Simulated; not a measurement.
# Magnetic state of MnCuO2 (Crednerite) from several starts

A self-consistent run ends on one state, which hangs on the start. Several orders of MnCuO2 (Crednerite) are therefore started and their energies compared.

Method: PBEsol with U = 6 eV on Cu d and U = 4 eV on Mn d; plane-wave spin-polarised DFT, collinear, default PAW files, self-consistent single point.

Most raw output is cut from this account.

The database entry behind the starting cell differs from later determinations by our own check (a about 1 % short, old inner coordinates), so it need not match the best structure at ambient conditions.

### Step 1. The starting structure

The structure is monoclinic, space group C2/m (No. 12). The conventional cell has a = 5.530 Å, b = 2.884 Å, c = 5.898 Å, α = 90.00°, β = 104.60°, γ = 90.00°. Mn has 6 O at 1.79 to 2.24 Å nearest. Nearest to Cu lie 2 O at 2.04 Å. Nearest to O lie 3 Mn at 1.79 to 2.24 Å and 1 Cu at 2.04 Å. Farther neighbours and most contacts between anions are not listed.

### Step 2. Order 1, typed as ferro ++

The first start has every moment pointing the same way.

input.yaml reads:

```yaml
crystal:
  lattice:
    - [2.765, -1.442, 0.0]
    - [2.765, 1.442, 0.0]
    - [-1.4867050749, 0.0, 5.7075486875]
  atoms:
    - { symbol: Mn, position: [0.0, 0.0, 0.0], spin: 4.5 }
    - { symbol: Cu, position: [0.5, 0.5, 0.5], spin: 1.0 }
    - { symbol: O, position: [0.416, 0.416, 0.143] }
    - { symbol: O, position: [0.584, 0.584, 0.857] }
magnetization:
  spin_polarized: true
kpoints:
  mp_grid: { grid: [10, 10, 6] }
hamiltonian:
  xc: pbesol
  hubbard:
    sites:
      - { species: Cu, l: d, u_eff: 6.0 }
      - { species: Mn, l: d, u_eff: 4.0 }
    projectors: ortho-atomic
scf:
  occupations: { method: fermi_dirac, width: 0.05 }
checkpoint:
  write: ground.run
  compress: false
  write_wavefunctions: false
  write_every: 100000
output:
  write_density: true
  write_potential: true
  elf: true
  volumetric_format: npy
```

Run with:

```console
dft run input.yaml --threads 4 --pin off --max-ram 8192MiB --backend cpu --events-out ev --progress --plain --runs-dir out
```

Elapsed: 11 s, on 4 threads of Arm Neoverse V2, shared host; peak memory 0.69 GiB; 43 s of CPU time.

Site moment by atom:

```
atom  site moment (μB)
 Mn1              3.10
 Cu2              0.02
  O3              0.03
  O4              0.03
```

The run ends ferromagnetic, with moments up to 3.10 μB; some typed moments fell under 0.15 μB.

Spin density in the ac plane of the conventional cell at fractional y = 0.000, with atoms of Mn and Cu and O within 0.2 Å of it.

Ten even steps from '_' (0.0 e/Å³) to '@' (6.3 e/Å³), each cell a mean:
```
**::______________________..**
..__________________________..
______________________________
______________________________
______________________________
______________________________
______________________________
______________________________
______________________________
______________________________
______________________________
______________________________
______________________________
--::________________________..
@@==______________________..**
```
Columns run along a (5.5 Å), rows up along c (5.9 Å), edges of the conventional cell, whose origin can differ from the input's. Atoms in or near the plane, at fractional coordinates: Mn at (0.00, 0.00), Cu at (0.50, 0.50), O at (0.42, 0.14), O at (0.58, 0.86).

Valence density in the ac plane of the conventional cell at fractional y = 0.000, with atoms of Mn and Cu and O within 0.2 Å of it. It is the smooth field of the valence electrons, not physical close to the nuclei.

Ten steps, logarithmic in the rise over the least value, from '0' (0 e/Å³) to '9' (51 e/Å³), each cell a mean:
```
741000013321147
310000135531124
000000135531000
000000123210000
000000011100000
000000133200000
000001588410000
000002798400000
000002575100000
000001221000000
000001221000000
000013432000000
210024542000001
642124531000014
862012211110147
```
Columns run along a (5.5 Å), rows up along c (5.9 Å), edges of the conventional cell, whose origin can differ from the input's. Atoms in or near the plane, at fractional coordinates: Mn at (0.00, 0.00), Cu at (0.50, 0.50), O at (0.42, 0.14), O at (0.58, 0.86).

ELF in the ac plane of the conventional cell at fractional y = 0.000, with atoms of Mn and Cu and O within 0.2 Å of it. It is the smooth field of the valence electrons, not physical close to the nuclei.

Values, 15 rows by 15 columns, each cell a mean:
```
0.77 0.51 0.19 0.09 0.17 0.22 0.20 0.40 0.65 0.74 0.75 0.41 0.19 0.49 0.75
0.41 0.21 0.09 0.05 0.04 0.11 0.41 0.72 0.57 0.58 0.80 0.52 0.17 0.32 0.47
0.11 0.08 0.05 0.03 0.04 0.21 0.61 0.77 0.55 0.64 0.78 0.47 0.14 0.13 0.15
0.06 0.05 0.03 0.02 0.04 0.21 0.53 0.73 0.75 0.72 0.57 0.25 0.09 0.07 0.07
0.05 0.05 0.04 0.03 0.05 0.13 0.23 0.31 0.32 0.27 0.19 0.10 0.06 0.05 0.05
0.09 0.09 0.08 0.07 0.09 0.12 0.14 0.19 0.20 0.16 0.13 0.10 0.08 0.08 0.08
0.12 0.12 0.11 0.10 0.13 0.17 0.30 0.58 0.52 0.26 0.16 0.12 0.10 0.11 0.12
0.12 0.12 0.11 0.11 0.15 0.21 0.46 0.81 0.60 0.26 0.16 0.12 0.11 0.12 0.12
0.11 0.10 0.09 0.10 0.14 0.18 0.30 0.41 0.28 0.17 0.13 0.10 0.09 0.10 0.11
0.07 0.07 0.06 0.08 0.11 0.12 0.14 0.14 0.13 0.12 0.09 0.06 0.06 0.06 0.07
0.06 0.06 0.06 0.10 0.25 0.44 0.55 0.56 0.45 0.25 0.08 0.03 0.03 0.04 0.05
0.09 0.09 0.09 0.21 0.57 0.76 0.72 0.76 0.71 0.39 0.09 0.02 0.03 0.05 0.07
0.24 0.23 0.15 0.30 0.74 0.70 0.43 0.68 0.71 0.32 0.06 0.03 0.05 0.08 0.15
0.64 0.52 0.25 0.29 0.73 0.74 0.64 0.70 0.43 0.16 0.09 0.06 0.08 0.22 0.49
0.85 0.66 0.29 0.20 0.54 0.69 0.59 0.33 0.25 0.38 0.39 0.19 0.15 0.44 0.77
```
Columns run along a (5.5 Å), rows up along c (5.9 Å), edges of the conventional cell, whose origin can differ from the input's. Atoms in or near the plane, at fractional coordinates: Mn at (0.00, 0.00), Cu at (0.50, 0.50), O at (0.42, 0.14), O at (0.58, 0.86).

### Step 3. Start 2: antiferro q=(0,1/2,1/2) +−+−

Wavevectors q are in fractions of the reciprocal vectors of the first cell as typed.

Now an order with opposed moments, at the same cutoff and smearing.

To compare like with like, the orbital state of the lowest run so far is carried over.

This order needs a doubled cell of 8 atoms.

input.yaml reads:

```yaml
crystal:
  lattice:
    - [2.765, -1.442, 0.0]
    - [5.53, 2.884, 0.0]
    - [1.2782949251, 1.442, 5.7075486875]
  atoms:
    - { symbol: Mn, position: [0.0, 0.0, 0.0], spin: 4.5 }
    - { symbol: Mn, position: [0.0, 0.5, 0.0], spin: -4.5 }
    - { symbol: Cu, position: [0.5, 0.0, 0.5], spin: 1.0 }
    - { symbol: Cu, position: [0.5, 0.5, 0.5], spin: -1.0 }
    - { symbol: O, position: [0.416, 0.1365, 0.143] }
    - { symbol: O, position: [0.416, 0.6365, 0.143] }
    - { symbol: O, position: [0.584, 0.8635, 0.857] }
    - { symbol: O, position: [0.584, 0.3635, 0.857] }
magnetization:
  spin_polarized: true
kpoints:
  mp_grid: { grid: [10, 6, 5] }
hamiltonian:
  xc: pbesol
  hubbard:
    occupation_matrices:
      a0_more:
        matrix:
          - [0.99, 0.0031, 0.0, -0.0077, 0.0]
          - [0.0031, 0.9855, 0.0, 0.0129, 0.0]
          - [0.0, 0.0, 0.6876, 0.0, -0.2297]
          - [-0.0077, 0.0129, 0.0, 0.9752, 0.0]
          - [0.0, 0.0, -0.2297, 0.0, 0.8167]
      a0_less:
        matrix:
          - [0.0777, 0.0016, 0.0, 0.0132, 0.0]
          - [0.0016, 0.1079, 0.0, -0.0385, 0.0]
          - [0.0, 0.0, 0.2477, 0.0, 0.1183]
          - [0.0132, -0.0385, 0.0, 0.1429, 0.0]
          - [0.0, 0.0, 0.1183, 0.0, 0.1857]
      a1_more:
        matrix:
          - [0.9314, -0.0041, 0.0, -0.002, 0.0]
          - [-0.0041, 0.9977, 0.0, 0.0001, 0.0]
          - [0.0, 0.0, 0.997, 0.0, 0.0002]
          - [-0.002, 0.0001, 0.0, 0.9952, 0.0]
          - [0.0, 0.0, 0.0002, 0.0, 0.9964]
      a1_less:
        matrix:
          - [0.928, -0.0021, 0.0, -0.0012, 0.0]
          - [-0.0021, 0.9979, 0.0, 0.0001, 0.0]
          - [0.0, 0.0, 0.9975, 0.0, -0.0004]
          - [-0.0012, 0.0001, 0.0, 0.995, 0.0]
          - [0.0, 0.0, -0.0004, 0.0, 0.9961]
    sites:
      - { site: 0, l: d, u_eff: 4.0, starting_ns: [{ spin: up, occupation_matrix: a0_more }, { spin: down, occupation_matrix: a0_less }] }
      - { site: 1, l: d, u_eff: 4.0, starting_ns: [{ spin: up, occupation_matrix: a0_less }, { spin: down, occupation_matrix: a0_more }] }
      - { site: 2, l: d, u_eff: 6.0, starting_ns: [{ spin: up, occupation_matrix: a1_more }, { spin: down, occupation_matrix: a1_less }] }
      - { site: 3, l: d, u_eff: 6.0, starting_ns: [{ spin: up, occupation_matrix: a1_less }, { spin: down, occupation_matrix: a1_more }] }
    projectors: ortho-atomic
scf:
  occupations: { method: fermi_dirac, width: 0.05 }
  lower_state_search: "off"
checkpoint:
  write: ground.run
  compress: false
  write_wavefunctions: false
  write_every: 100000
```

The job ended after 53 s (4 threads; peak memory 1.6 GiB).

Site moment by atom:

```
atom  site moment (μB)
 Mn1              3.04
 Mn2             -3.04
 Cu3              0.00
 Cu4              0.00
  O5              0.03
  O6             -0.03
  O7              0.03
  O8             -0.03
```

The run ends antiferromagnetic, with moments up to 3.04 μB; some typed moments fell under 0.15 μB, 22.9 meV an atom below the first run in free energy.

### Step 4. Start 3: antiferro q=(1/2,1/2,0) +−+−

The density is converged from the given moments; the state reached depends on that start.

To compare like with like, the orbital state of the lowest run so far is carried over.

This order needs a doubled cell of 8 atoms.

This run holds the same structure in another cell (a 3.118 → 6.237 Å, b 6.237 → 5.530 Å, c 6.024 → 5.898 Å, α 72.6 → 104.6°, β 85.6 → 102.9°, γ 55.1 → 27.5°).

input.yaml reads:

```yaml
crystal:
  lattice:
    - [5.53, -2.884, 0.0]
    - [5.53, 0.0, 0.0]
    - [-1.4867050749, 0.0, 5.7075486875]
  atoms:
    - { symbol: Mn, position: [0.0, 0.0, 0.0], spin: 4.5 }
    - { symbol: Mn, position: [0.5, 0.0, 0.0], spin: -4.5 }
    - { symbol: Cu, position: [0.0, 0.5, 0.5], spin: 1.0 }
    - { symbol: Cu, position: [0.5, 0.5, 0.5], spin: -1.0 }
    - { symbol: O, position: [0.0, 0.416, 0.143] }
    - { symbol: O, position: [0.5, 0.416, 0.143] }
    - { symbol: O, position: [0.0, 0.584, 0.857] }
    - { symbol: O, position: [0.5, 0.584, 0.857] }
magnetization:
  spin_polarized: true
kpoints:
  mp_grid: { grid: [5, 10, 6] }
hamiltonian:
  xc: pbesol
  hubbard:
    occupation_matrices:
      a0_more:
        matrix:
          - [0.989, 0.0034, 0.0004, -0.0071, -0.0002]
          - [0.0034, 0.9841, -0.0022, 0.0127, -0.0032]
          - [0.0004, -0.0022, 0.6835, 0.0002, -0.2394]
          - [-0.0071, 0.0127, 0.0002, 0.9769, 0.0014]
          - [-0.0002, -0.0032, -0.2394, 0.0014, 0.8033]
      a0_less:
        matrix:
          - [0.0894, 0.002, 0.0022, 0.0167, -0.0013]
          - [0.002, 0.1155, -0.004, -0.0349, 0.0003]
          - [0.0022, -0.004, 0.2573, -0.0031, 0.1081]
          - [0.0167, -0.0349, -0.0031, 0.1623, 0.0029]
          - [-0.0013, 0.0003, 0.1081, 0.0029, 0.1909]
      a1_more:
        matrix:
          - [0.9288, -0.0041, 0.0002, -0.0016, 0.0]
          - [-0.0041, 0.9977, 0.0002, 0.0001, 0.0]
          - [0.0002, 0.0002, 0.9974, 0.0, -0.0001]
          - [-0.0016, 0.0001, 0.0, 0.9952, 0.0]
          - [0.0, 0.0, -0.0001, 0.0, 0.9963]
      a1_less:
        matrix:
          - [0.9299, -0.0022, -0.0002, -0.0015, 0.0]
          - [-0.0022, 0.9979, -0.0002, 0.0, 0.0]
          - [-0.0002, -0.0002, 0.9973, -0.0001, -0.0001]
          - [-0.0015, 0.0, -0.0001, 0.9951, 0.0]
          - [0.0, 0.0, -0.0001, 0.0, 0.9962]
    sites:
      - { site: 0, l: d, u_eff: 4.0, starting_ns: [{ spin: up, occupation_matrix: a0_more }, { spin: down, occupation_matrix: a0_less }] }
      - { site: 1, l: d, u_eff: 4.0, starting_ns: [{ spin: up, occupation_matrix: a0_less }, { spin: down, occupation_matrix: a0_more }] }
      - { site: 2, l: d, u_eff: 6.0, starting_ns: [{ spin: up, occupation_matrix: a1_more }, { spin: down, occupation_matrix: a1_less }] }
      - { site: 3, l: d, u_eff: 6.0, starting_ns: [{ spin: up, occupation_matrix: a1_less }, { spin: down, occupation_matrix: a1_more }] }
    projectors: ortho-atomic
scf:
  occupations: { method: fermi_dirac, width: 0.05 }
  lower_state_search: "off"
checkpoint:
  write: ground.run
  compress: false
  write_wavefunctions: false
  write_every: 100000
```

It took 20 s on 4 threads; peak memory 1.4 GiB; 79 s of CPU time.

Site moment by atom:

```
atom  site moment (μB)
 Mn1              3.06
 Mn2             -3.06
 Cu3              0.00
 Cu4              0.00
  O5              0.04
  O6             -0.04
  O7              0.04
  O8             -0.04
```

The run ends antiferromagnetic, with moments up to 3.06 μB; some typed moments fell under 0.15 μB, 5.88 meV an atom below the first run in free energy.

### Step 5. Run 4 (antiferro q=(0,1/2,0) +−+−)

To compare like with like, the orbital state of the lowest run so far is carried over.

This order needs a doubled cell of 8 atoms.

This run holds the same structure in another cell (a 6.237 → 3.118 Å, b 5.530 → 6.237 Å, α 104.6 → 102.9°, γ 27.5 → 55.1°).

input.yaml, as its differences from that of step 4:

```diff
@@ -2,4 +2,4 @@
   lattice:
-    - [5.53, -2.884, 0.0]
-    - [5.53, 0.0, 0.0]
+    - [2.765, -1.442, 0.0]
+    - [5.53, 2.884, 0.0]
     - [-1.4867050749, 0.0, 5.7075486875]
@@ -7,9 +7,9 @@
     - { symbol: Mn, position: [0.0, 0.0, 0.0], spin: 4.5 }
-    - { symbol: Mn, position: [0.5, 0.0, 0.0], spin: -4.5 }
-    - { symbol: Cu, position: [0.0, 0.5, 0.5], spin: 1.0 }
-    - { symbol: Cu, position: [0.5, 0.5, 0.5], spin: -1.0 }
-    - { symbol: O, position: [0.0, 0.416, 0.143] }
-    - { symbol: O, position: [0.5, 0.416, 0.143] }
-    - { symbol: O, position: [0.0, 0.584, 0.857] }
-    - { symbol: O, position: [0.5, 0.584, 0.857] }
+    - { symbol: Mn, position: [0.0, 0.5, 0.0], spin: -4.5 }
+    - { symbol: Cu, position: [0.5, 0.25, 0.5], spin: 1.0 }
+    - { symbol: Cu, position: [0.5, 0.75, 0.5], spin: -1.0 }
+    - { symbol: O, position: [0.416, 0.208, 0.143] }
+    - { symbol: O, position: [0.416, 0.708, 0.143] }
+    - { symbol: O, position: [0.584, 0.292, 0.857] }
+    - { symbol: O, position: [0.584, 0.792, 0.857] }
 magnetization:
@@ -17,3 +17,3 @@
 kpoints:
-  mp_grid: { grid: [5, 10, 6] }
+  mp_grid: { grid: [10, 5, 6] }
 hamiltonian:
```

The job ended after 87 s (4 threads; peak memory 1.6 GiB).

The run ends antiferromagnetic, with moments up to 3.04 μB; some typed moments fell under 0.15 μB, 22.7 meV an atom below the first run in free energy.

### Step 6. Order 5, typed as antiferro q=(0,1/2,1/2) +−−+

To compare like with like, the orbital state of the lowest run so far is carried over.

The cell is doubled to 8 atoms to hold this order.

input.yaml, as its differences from that of step 5:

```diff
@@ -4,3 +4,3 @@
     - [5.53, 2.884, 0.0]
-    - [-1.4867050749, 0.0, 5.7075486875]
+    - [1.2782949251, 1.442, 5.7075486875]
   atoms:
@@ -8,8 +8,8 @@
     - { symbol: Mn, position: [0.0, 0.5, 0.0], spin: -4.5 }
-    - { symbol: Cu, position: [0.5, 0.25, 0.5], spin: 1.0 }
-    - { symbol: Cu, position: [0.5, 0.75, 0.5], spin: -1.0 }
-    - { symbol: O, position: [0.416, 0.208, 0.143] }
-    - { symbol: O, position: [0.416, 0.708, 0.143] }
-    - { symbol: O, position: [0.584, 0.292, 0.857] }
-    - { symbol: O, position: [0.584, 0.792, 0.857] }
+    - { symbol: Cu, position: [0.5, 0.0, 0.5], spin: -1.0 }
+    - { symbol: Cu, position: [0.5, 0.5, 0.5], spin: 1.0 }
+    - { symbol: O, position: [0.416, 0.1365, 0.143] }
+    - { symbol: O, position: [0.416, 0.6365, 0.143] }
+    - { symbol: O, position: [0.584, 0.8635, 0.857] }
+    - { symbol: O, position: [0.584, 0.3635, 0.857] }
 magnetization:
@@ -17,3 +17,3 @@
 kpoints:
-  mp_grid: { grid: [10, 5, 6] }
+  mp_grid: { grid: [10, 6, 5] }
 hamiltonian:
@@ -53,4 +53,4 @@
       - { site: 1, l: d, u_eff: 4.0, starting_ns: [{ spin: up, occupation_matrix: a0_less }, { spin: down, occupation_matrix: a0_more }] }
-      - { site: 2, l: d, u_eff: 6.0, starting_ns: [{ spin: up, occupation_matrix: a1_more }, { spin: down, occupation_matrix: a1_less }] }
-      - { site: 3, l: d, u_eff: 6.0, starting_ns: [{ spin: up, occupation_matrix: a1_less }, { spin: down, occupation_matrix: a1_more }] }
+      - { site: 2, l: d, u_eff: 6.0, starting_ns: [{ spin: up, occupation_matrix: a1_less }, { spin: down, occupation_matrix: a1_more }] }
+      - { site: 3, l: d, u_eff: 6.0, starting_ns: [{ spin: up, occupation_matrix: a1_more }, { spin: down, occupation_matrix: a1_less }] }
     projectors: ortho-atomic
```

Run time: 41 s. Hardware: 4 threads; peak memory 1.6 GiB.

The run ends antiferromagnetic, with moments up to 3.04 μB; some typed moments fell under 0.15 μB, 22.9 meV an atom below the first run in free energy.

### Step 7. Order 6, typed as ferro ++

The same order again, its shells started from the orbital state of the lowest run.

input.yaml, as its differences from that of step 6:

```diff
@@ -3,13 +3,9 @@
     - [2.765, -1.442, 0.0]
-    - [5.53, 2.884, 0.0]
-    - [1.2782949251, 1.442, 5.7075486875]
+    - [2.765, 1.442, 0.0]
+    - [-1.4867050749, 0.0, 5.7075486875]
   atoms:
     - { symbol: Mn, position: [0.0, 0.0, 0.0], spin: 4.5 }
-    - { symbol: Mn, position: [0.0, 0.5, 0.0], spin: -4.5 }
-    - { symbol: Cu, position: [0.5, 0.0, 0.5], spin: -1.0 }
     - { symbol: Cu, position: [0.5, 0.5, 0.5], spin: 1.0 }
-    - { symbol: O, position: [0.416, 0.1365, 0.143] }
-    - { symbol: O, position: [0.416, 0.6365, 0.143] }
-    - { symbol: O, position: [0.584, 0.8635, 0.857] }
-    - { symbol: O, position: [0.584, 0.3635, 0.857] }
+    - { symbol: O, position: [0.416, 0.416, 0.143] }
+    - { symbol: O, position: [0.584, 0.584, 0.857] }
 magnetization:
@@ -17,3 +13,3 @@
 kpoints:
-  mp_grid: { grid: [10, 6, 5] }
+  mp_grid: { grid: [10, 10, 6] }
 hamiltonian:
@@ -52,5 +48,3 @@
       - { site: 0, l: d, u_eff: 4.0, starting_ns: [{ spin: up, occupation_matrix: a0_more }, { spin: down, occupation_matrix: a0_less }] }
-      - { site: 1, l: d, u_eff: 4.0, starting_ns: [{ spin: up, occupation_matrix: a0_less }, { spin: down, occupation_matrix: a0_more }] }
-      - { site: 2, l: d, u_eff: 6.0, starting_ns: [{ spin: up, occupation_matrix: a1_less }, { spin: down, occupation_matrix: a1_more }] }
-      - { site: 3, l: d, u_eff: 6.0, starting_ns: [{ spin: up, occupation_matrix: a1_more }, { spin: down, occupation_matrix: a1_less }] }
+      - { site: 1, l: d, u_eff: 6.0, starting_ns: [{ spin: up, occupation_matrix: a1_more }, { spin: down, occupation_matrix: a1_less }] }
     projectors: ortho-atomic
```

Elapsed: 19 s, on 4 threads; peak memory 0.91 GiB; 69 s of CPU time.

The run ends ferromagnetic, with moments up to 3.10 μB; some typed moments fell under 0.15 μB.

It ends on the same state as the earlier run of this order.

### Step 8. Ranking

Lowest of the starts tried; no proof of the ground state; magnetic atoms are those with over 0.25 μB in the lowest state with moments; «order kept» is no where a typed moment turned over or fell under 0.15 μB. Ranking, by row:

```
                 typed order        final state  order kept  energy over the lowest (meV an atom)  energy (meV a magnetic atom)  largest moment (μB)  net moment (μB a cell)  atoms
antiferro q=(0,1/2,1/2) +-+-  antiferromagnetic          no                                     0                             0                3.035                       0      8
antiferro q=(0,1/2,1/2) +--+  antiferromagnetic          no                                     0                             0                3.035                       0      8
  antiferro q=(0,1/2,0) +-+-  antiferromagnetic          no                                 0.152                          0.61                3.036                       0      8
antiferro q=(1/2,1/2,0) +-+-  antiferromagnetic          no                                 17.01                         68.03                3.059                       0      8
                    ferro ++      ferromagnetic          no                                 22.89                         91.56                3.097                   3.988      4
```

### Step 9. Summary of results

```yaml
lowest_state_found: antiferromagnetic (typed antiferro q=(0,1/2,1/2) +−+−)
largest_site_moment_in_that_state: 3.04 μB
net_moment_a_cell_in_that_state: 0 μB
next_state: antiferromagnetic, 0.610 meV a magnetic atom higher
```

**Reading.** Of the runs that finished, the antiferromagnetic state from the start «antiferro q=(0,1/2,1/2) +−+−» lies lowest, with moments up to 3.04 μB, 0.61 meV a magnetic atom below the next, another antiferromagnetic state. The two lowest states lie so close that the mesh, the functional or spin–orbit coupling could swap them.

To bear in mind: Only 4 distinct collinear end states were compared; further patterns, canted and longer-period orders are not in the ranking. The cell is a database entry; whether it is the phase that this substance takes at low temperature was not checked, so the results belong to this structure alone. The program's own search for lower states was off in the run that this rests on.

[Logs and program files are shortened in this print: banners, set-up blocks, solver, clock and traceback lines can be left out without a mark of their own.]

[Logs are printed without paths, hosts, clocks, repeated set-up lines and the standing remarks that a program may print on its own settings, such as how far it seeks lower states.]

[Hosts, paths, dates, database ids (printed as entryN), source tags and the programs' standing remarks are cut or masked in the printed files.]

[Where a cell is said to come from a database of computed structures, the database is the Materials Project.]
